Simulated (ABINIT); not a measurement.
# Quasiparticle gap of CaF2 (Fluorite) in ABINIT, part 2 of 2

Wanted: ground state, empty states, screening and self-energy for CaF2 (Fluorite).

ABINIT 10.8.3; PBE and many-body steps on it, plane waves. Known limits of the many-body steps: not at the basis limit; coarse k mesh.

So far. Step 2 (Ground state): The gap is indirect, with the least direct gap 0.25 eV higher. Step 3 (Bands along the symmetry lines): The gap is 7.332 eV, as in the run before at this level.

### Step 4. Empty states on the mesh, 4×4×4 mesh, 86 bands

Level of this step: DFT, PBE, plane waves, norm-conserving pseudopotentials (ABINIT).

The sums over transitions need many empty states on a uniform mesh; this step solves for them.

Input file run.abi:

```
acell 3*1.0 Angstrom
rprim 
  -0.000000000000 2.731000000000 2.731000000000
  2.731000000000 0.000000000000 2.731000000000
  2.731000000000 2.731000000000 -0.000000000000
ntypat 2
znucl 20 9
natom 3
typat 1 2 2
xred 
  0.000000000000 0.000000000000 0.000000000000
  0.250000000000 0.250000000000 0.250000000000
  0.750000000000 0.750000000000 0.750000000000
pp_dirpath "pseudos"
pseudos "Ca.upf, F.upf"
ecut 36
ngkpt 4 4 4
nshiftk 1
shiftk 0 0 0
kptopt 1
chksymbreak 0
irdden 1
istwfk *1
nband 86
prtvol 0
optdriver 6
gwr_task "HDIAGO"
paral_kgb 0
occopt 1
indata_prefix "in"
outdata_prefix "out"
tmpdata_prefix "tmp"
```

Command:

```console
OMP_NUM_THREADS=1 mpirun -n 4 abinit run.abi > log
```

Numbers of over 12 decimals in the logs are rounded to 6 here.

The program printed:

```text
[banner, memory and clock lines left out]
.Version 10.8.3 of ABINIT. v10.8.2 released Aug 2026.

 Symmetries : space group Fm -3 m (#225); Bravais cF (face-center cubic)
[... echo of the input left out ...]
== DATASET  1 ==================================================================
-   mpi_nproc: 4, omp_nthreads: 1 (-1 if OMP is not activated)

--- !DatasetInfo
iteration_state: {dtset: 1, }
dimensions: {natom: 3, nkpt: 8, mband: 86, nsppol: 1, nspinor: 1, nspden: 1, mpw: 2874, }
cutoff_energies: {ecut:  36.0, pawecutdg:  -1.0, }
electrons: {nelect:   2.40000000E+01, charge:   0.00000000E+00, occopt:   1.00000000E+00, tsmear:   1.00000000E-02, }

.Using double precision arithmetic; gwpc =  8

- Reading GS density from: in_DEN

--- Pseudopotential description ------------------------------------------------
- Ca Generated using ONCVPSP code by D. R. Hamann
- 20.00000  10.00000  171031                  znucl, zion, pspdat
12 -101130 2 -1 1766                          pspcod,pspxc,lmax,lloc,mmax
     nproj     2     2     2
  pspatm : epsatm=   12.33471919
         --- l  ekb(1:nproj) -->
             0   10.063789    0.972391
             1    3.049878    0.471799
             2   -3.406671   -1.078890
 pspatm: atomic psp has been read  and splines computed

- F Generated using ONCVPSP code by D. R. Hamann
-  9.00000   7.00000  171031                  znucl, zion, pspdat
12 -101130 2 -1 832                           pspcod,pspxc,lmax,lloc,mmax
     nproj     2     2     1
  pspatm : epsatm=    4.87625608
         --- l  ekb(1:nproj) -->
             0    6.519403    1.070094
             1   -3.955629   -1.291931
             2   -2.441503
 pspatm: atomic psp has been read  and splines computed

   5.30093553E+02                                ecore*ucvol(ha*bohr**3)

 Total charge density [el/Bohr^3]
)     Maximum=    1.4530E+00  at reduced coord.    0.7500    0.7750    0.8000
)     Minimum=    9.0567E-04  at reduced coord.    0.5000    0.5000    0.5000
   Integrated=    2.4000E+01

 === KS gaps after direct diagonalization ===
 Indirect band gap semiconductor
 Fundamental gap:     7.332 (eV)
   VBM:     1.210 (eV) at k: [ 5.0000E-01,  5.0000E-01,  0.0000E+00]
   CBM:     8.542 (eV) at k: [ 0.0000E+00,  0.0000E+00,  0.0000E+00]
 Direct gap:         7.585 (eV) at k: [ 0.0000E+00,  0.0000E+00,  0.0000E+00]

== END DATASET(S) ==============================================================

 -outvars: echo values of variables after computation  --------
           etotal      0.0000000000E+00
            nband          86
             nkpt           8
          spgroup         225
 [... the other variables as echoed above ...]

 Calculation completed.
```

It took 32 s on 4 MPI ranks of Intel Xeon 6975P-C (Granite Rapids), shared host; peak memory 2 GiB; 1.9 min of CPU time.

Numbers from this step:

```
gap                                                           : 7.332 eV
k of the valence top                                          : 0.5, 0.5, 0
k of the conduction bottom                                    : 0, 0, 0
least direct gap                                              : 7.585 eV
k points computed                                             : 8
lowest point of the top converged band, above the valence top : 73.7226 eV
```

On this mesh the gap is 7.332 eV.

### Step 5. Screening, 4×4×4 mesh, 78 bands, screening to 136.1 eV

The RPA dielectric matrix is built and inverted for each q.

This step: RPA screening on PBE, plane waves, norm-conserving pseudopotentials.

Edit run.abi of step 4 so:

```diff
@@ -21,10 +21,11 @@
 chksymbreak 0
-irdden 1
 istwfk *1
-nband 86
-prtvol 0
-optdriver 6
-gwr_task "HDIAGO"
-paral_kgb 0
 occopt 1
+irdwfk 1
+optdriver 3
+nband 78
+ecuteps 5
+inclvkb 2
+awtr 1
+symchi 1
 indata_prefix "in"
```

The program printed:

```text
.Version 10.8.3 of ABINIT. v10.8.2 released Aug 2026.

 Symmetries : space group Fm -3 m (#225); Bravais cF (face-center cubic)
[... echo of the input left out ...]
== DATASET  1 ==================================================================
-   mpi_nproc: 4, omp_nthreads: 1 (-1 if OMP is not activated)

--- !DatasetInfo
iteration_state: {dtset: 1, }
dimensions: {natom: 3, nkpt: 8, mband: 78, nsppol: 1, nspinor: 1, nspden: 1, mpw: 2874, }
cutoff_energies: {ecut:  36.0, pawecutdg:  -1.0, }
electrons: {nelect:   2.40000000E+01, charge:   0.00000000E+00, occopt:   1.00000000E+00, tsmear:   1.00000000E-02, }

 SCREENING: Calculation of the susceptibility and dielectric matrices

 Based on a program developped by R.W. Godby, V. Olevano, G. Onida, and L. Reining.
 Incorporated in ABINIT by V. Olevano, G.-M. Rignanese, and M. Torrent.
.Using double precision arithmetic ; gwpc =  8

[... cell and pseudopotentials left out ...]
--------------------------------------------------------------------------------

 ==== K-mesh for the wavefunctions ====
 Number of points in the irreducible wedge :     8
[... list of points left out ...]
 Together with 48 symmetry operations and time-reversal symmetry
 yields    64 points in the full Brillouin Zone.

 ==== Q-mesh for the screening function ====
 Number of points in the irreducible wedge :     8
[... list of points left out ...]
 Together with 48 symmetry operations and time-reversal symmetry
 yields    64 points in the full Brillouin Zone.

 setmesh: FFT mesh size selected  =    27x   27x   27
          total number of points  =        19683

 vcoul_init : cutoff-mode = AUXILIARY_FUNCTION
 q-points for optical limit:   1
     1)      0.000010    0.000020    0.000030

- screening: taking advantage of time-reversal symmetry
- Maximum band index for partially occupied states nbvw = 12
- Remaining bands to be divided among processors   nbcw = 66
- Number of bands treated by each node ~16

 Number of electrons calculated from density =   24.0000; Expected =   24.0000
 average of density, n =  0.087301
 r_s =    1.3984
 omega_plasma =   28.5013 [eV]

 calculating chi0 at frequencies [eV] :
  1    0.000000E+00    0.000000E+00
  2    0.000000E+00    2.850135E+01

--------------------------------------------------------------------------------
  q-point number  1        q = ( 0.000000, 0.000000, 0.000000) [r.l.u.]
--------------------------------------------------------------------------------
[... chi0 elements left out ...]
 For q-point:  0.000010 0.000020 0.000030
  dielectric constant =   2.1787
  dielectric constant without local fields =   2.3551

  Average fulfillment of the sum rule on Im[epsilon] for q-point    1 :     54.89  [%]
[... wings left out ...]
  q-point number  2        q = ( 0.250000, 0.000000, 0.000000) [r.l.u.]
--------------------------------------------------------------------------------
[... chi0 elements left out ...]
  Average fulfillment of the sum rule on Im[epsilon] for q-point    2 :     66.72  [%]

 [... 6 further q-points ...]
```

Elapsed: 18 s, on 4 MPI ranks; peak memory 0.68 GiB; 65 s of CPU time.

This step gave:

```yaml
eps_infinity_with_local_fields_on_this_mesh_along_the_program_s_q_direction: 2.179
the_same_without_local_fields: 2.355
plasma_frequency: 28.50 eV
plane_waves_in_the_screening_matrix: 137
```

Local fields lower ε∞ by 7 %. On a Γ-centred mesh this coarse the value itself is usually too large, while a short band sum pulls it down.

### Step 6. Self-energy, 4×4×4 mesh, 78 bands, screening to 136.1 eV

The self-energy is evaluated for the states that the input lists, and the levels follow from it, in one-shot runs by the linearised quasiparticle equation.

This step: G0W0 on PBE, plane waves, norm-conserving pseudopotentials.

Edit run.abi of step 5 so:

```diff
@@ -24,8 +24,17 @@
 irdwfk 1
-optdriver 3
+optdriver 4
 nband 78
+gwcalctyp 0
+ecutsigx 36
+symsigma 1
+nkptgw 2
+kptgw 
+  0.5000000000 0.5000000000 0.0000000000
+  0.0000000000 0.0000000000 0.0000000000
+bdgw 
+  10 14
+  10 15
 ecuteps 5
-inclvkb 2
-awtr 1
-symchi 1
+irdscr 1
+ppmodel 1
 indata_prefix "in"
```

The program printed:

```text
.Version 10.8.3 of ABINIT. v10.8.2 released Aug 2026.

 Symmetries : space group Fm -3 m (#225); Bravais cF (face-center cubic)
[... echo of the input left out ...]
== DATASET  1 ==================================================================
-   mpi_nproc: 4, omp_nthreads: 1 (-1 if OMP is not activated)

--- !DatasetInfo
iteration_state: {dtset: 1, }
dimensions: {natom: 3, nkpt: 8, mband: 78, nsppol: 1, nspinor: 1, nspden: 1, mpw: 2874, }
cutoff_energies: {ecut:  36.0, pawecutdg:  -1.0, }
electrons: {nelect:   2.40000000E+01, charge:   0.00000000E+00, occopt:   1.00000000E+00, tsmear:   1.00000000E-02, }

 SIGMA: Calculation of the GW corrections

 Based on a program developped by R.W. Godby, V. Olevano, G. Onida, and L. Reining.
 Incorporated in ABINIT by V. Olevano, G.-M. Rignanese, and M. Torrent.
.Using double precision arithmetic ; gwpc =  8

[... cell and pseudopotentials left out ...]
--------------------------------------------------------------------------------

 ==== K-mesh for the wavefunctions ====
 Number of points in the irreducible wedge :     8
[... list of points left out ...]
 Together with 48 symmetry operations and time-reversal symmetry
 yields    64 points in the full Brillouin Zone.

 ==== Q-mesh for screening function ====
 Number of points in the irreducible wedge :     8
[... list of points left out ...]
 Together with 48 symmetry operations and time-reversal symmetry
 yields    64 points in the full Brillouin Zone.

 vcoul_init : cutoff-mode = AUXILIARY_FUNCTION
 q-points for optical limit:   1
     1)      0.000010    0.000020    0.000030
 setmesh: FFT mesh size selected  =    40x   40x   40
          total number of points  =        64000

 Number of electrons calculated from density =   24.0000; Expected =   24.0000
 average of density, n =  0.087301
 r_s =    1.3984
 omega_plasma =   28.5013 [eV]

 === KS Band Gaps ===
  >>>> For spin  1
   Minimum direct gap =   7.5850 [eV], located at k-point      :   0.0000  0.0000  0.0000
   Fundamental gap    =   7.3322 [eV], Top of valence bands at :   0.5000  0.5000  0.0000
                                       Bottom of conduction at :   0.0000  0.0000  0.0000
 SIGMA fundamental parameters:
 PLASMON POLE MODEL  1
 number of plane-waves for SigmaX                 2741
 number of plane-waves for SigmaC and W            137
 number of plane-waves for wavefunctions          2741
 number of bands                                    78
 number of independent spin polarizations            1
 number of spinorial components                      1
 number of k-points in IBZ                           8
 number of q-points in IBZ                           8
 number of symmetry operations                      48
 number of k-points in BZ                           64
 number of q-points in BZ                           64
 number of frequencies for dSigma/dE                 9
 frequency step for dSigma/dE [eV]                0.25
 number of omega for Sigma on real axis              0
 max omega for Sigma on real axis  [eV]           0.00
 zcut for avoiding poles [eV]                     0.10

 EPSILON^-1 parameters (SCR file):
 dimension of the eps^-1 matrix on file            137
 dimension of the eps^-1 matrix used               137
 number of plane-waves for wavefunctions          2741
 number of bands                                    78
 number of q-points in IBZ                           8
 number of frequencies                               2
 number of real frequencies                          1
 number of imag frequencies                          1

 matrix elements of self-energy operator (all in [eV])

 Perturbative Calculation

--- !SelfEnergy_ee
iteration_state: {dtset: 1, }
kpoint     : [   0.500,    0.500,    0.000, ]
spin       : 1
KS_gap     :    8.145
QP_gap     :   12.556
Delta_QP_KS:    4.411
data: !SigmaeeData |
     Band     E0 <VxcDFT>   SigX SigC(E0)      Z dSigC/dE  Sig(E)    E-E0       E
       10   0.851 -22.573 -30.056   5.074   0.819  -0.221 -24.546  -1.973  -1.122
       11   0.851 -22.573 -30.056   5.074   0.819  -0.221 -24.546  -1.973  -1.122
       12   1.210 -23.182 -30.691   5.162   0.819  -0.222 -25.104  -1.922  -0.712
       13   9.354 -13.312  -7.380  -3.099   0.879  -0.138 -10.822   2.490  11.844
       14  10.751 -15.901  -8.397  -3.635   0.875  -0.143 -12.515   3.386  14.137

--- !SelfEnergy_ee
iteration_state: {dtset: 1, }
kpoint     : [   0.000,    0.000,    0.000, ]
spin       : 1
KS_gap     :    7.585
QP_gap     :   10.560
Delta_QP_KS:    2.975
data: !SigmaeeData |
     Band     E0 <VxcDFT>   SigX SigC(E0)      Z dSigC/dE  Sig(E)    E-E0       E
       10   0.957 -22.744 -30.279   5.103   0.819  -0.221 -24.736  -1.993  -1.036
       11   0.957 -22.744 -30.279   5.103   0.819  -0.221 -24.736  -1.993  -1.036
       12   0.957 -22.744 -30.279   5.103   0.819  -0.221 -24.736  -1.993  -1.036
       13   8.542  -9.286  -5.096  -3.089   0.892  -0.121  -8.304   0.982   9.524
       14  10.399 -14.763  -7.258  -3.683   0.876  -0.141 -11.413   3.350  13.749
       15  10.399 -14.763  -7.258  -3.683   0.876  -0.141 -11.413   3.350  13.749

== END DATASET(S) ==============================================================
================================================================================

 -outvars: echo values of variables after computation  --------
           etotal      0.0000000000E+00
            nband          78
             nkpt           8
          spgroup         225
 [... the other variables as echoed above ...]

 Calculation completed.
```

It took 6.2 s on 4 MPI ranks; peak memory 0.63 GiB; 22 s of CPU time.

Numbers from this step:

* G0W0 gap on the points computed: 10.24 eV
* starting gap on the mesh: 7.332 eV
* k of the valence top: 0.5, 0.5, 0
* k of the conduction bottom: 0, 0, 0
* Z at the valence top: 0.819
* Z at the conduction bottom: 0.892
* least direct G0W0 gap on the computed points: 10.56 eV

The gap on the mesh goes from 7.33 eV to 10.24 eV, a correction of +2.90 eV.

Limits: finite bands, cutoff and mesh; coarse k mesh. v1 is the top filled band, c1 the lowest empty one. Levels before and after the correction, in eV, zero at the valence-band top of each column:

```csv
,conduction bottom,valence top
Kohn-Sham,7.33,0.00
G0W0,10.24,0.00
```

```csv
,level,energy (eV)
Kohn-Sham,(0.5 0.5 0) v3-v2,-0.358
Kohn-Sham,(0.5 0.5 0) v1,0.000
Kohn-Sham,(0.5 0.5 0) c1,8.145
Kohn-Sham,(0.5 0.5 0) c2,9.541
Kohn-Sham,Γ v3-v1,-0.253
Kohn-Sham,Γ c1,7.332
Kohn-Sham,Γ c2-c3,9.190
G0W0,(0.5 0.5 0) v3-v2,-0.410
G0W0,(0.5 0.5 0) v1,0.000
G0W0,(0.5 0.5 0) c1,12.556
G0W0,(0.5 0.5 0) c2,14.849
G0W0,Γ v3-v1,-0.324
G0W0,Γ c1,10.236
G0W0,Γ c2-c3,14.461
```

### Step 7. Where the time went

Times are wall times on 4 MPI ranks of Intel Xeon 6975P-C (Granite Rapids), shared host, good to a factor of about two.

```csv
step,time,share,memory (GiB)
ground state,11 s,14 %,0.32
bands along the symmetry lines,13 s,16 %,0.31
empty states on the mesh,32 s,40 %,2.0
screening,18 s,23 %,0.68
self-energy,6.2 s,8 %,0.63
```

### Step 8. Results

```yaml
pbe_gap: 7.33 eV, indirect
g0w0_gap_on_the_mesh: 10.24 eV
gw_settings: 4×4×4 mesh, 78 bands, screening to 136.1 eV, Godby-Needs plasmon pole
known_limits: not at the basis limit; coarse k mesh
```

What this shows: G0W0 moves the gap on the mesh from 7.33 eV to 10.24 eV (+2.90 eV), with Z of 0.82 and 0.89 at the edges. Local fields lower the RPA ε∞ on this mesh from 2.36 to 2.18; a Γ-centred mesh this coarse tends to raise both, most where the direct gap is narrow, while a short band sum lowers them. Only 2 of the mesh's irreducible points were corrected, so a valley elsewhere could overtake. The dearest step here is «empty states on the mesh». Bands and cutoff are finite, so the gap is not at the basis limit. The miss can reach some tenths of an eV and take either sign; the mesh is an error of its own. In the G0W0 run levels were corrected at 2 k points alone, so a gap called «on the mesh» is the least over those, and an edge elsewhere would be missed. The 4×4×4 mesh is coarse for this cell, which bears on the long-range parts of exchange and screening.

[Paths, hosts, dates, memory and timing lines, banners, echoed tables and standing remarks are left out of the program output.]

[Logs are printed without paths, hosts, clocks, repeated set-up lines and the standing remarks that a program may print on its own settings, such as how far it seeks lower states.]

[Runs of the session that timed out or met a known fault of the program may be left out.]

[Hosts, paths, dates, database ids (printed as entryN), source tags and the programs' standing remarks are cut or masked in the printed files.]

[G0W0 gaps are taken among the corrected bands and points alone; a level outside them can change the order at an edge.]

[Where the unnamed code stands beside ABINIT at settings called matched, ABINIT's density can come from a denser mesh and the files from another edition; pairs whose starting gaps differed by over 0.03 eV were left out, so agreement reads better than it is.]
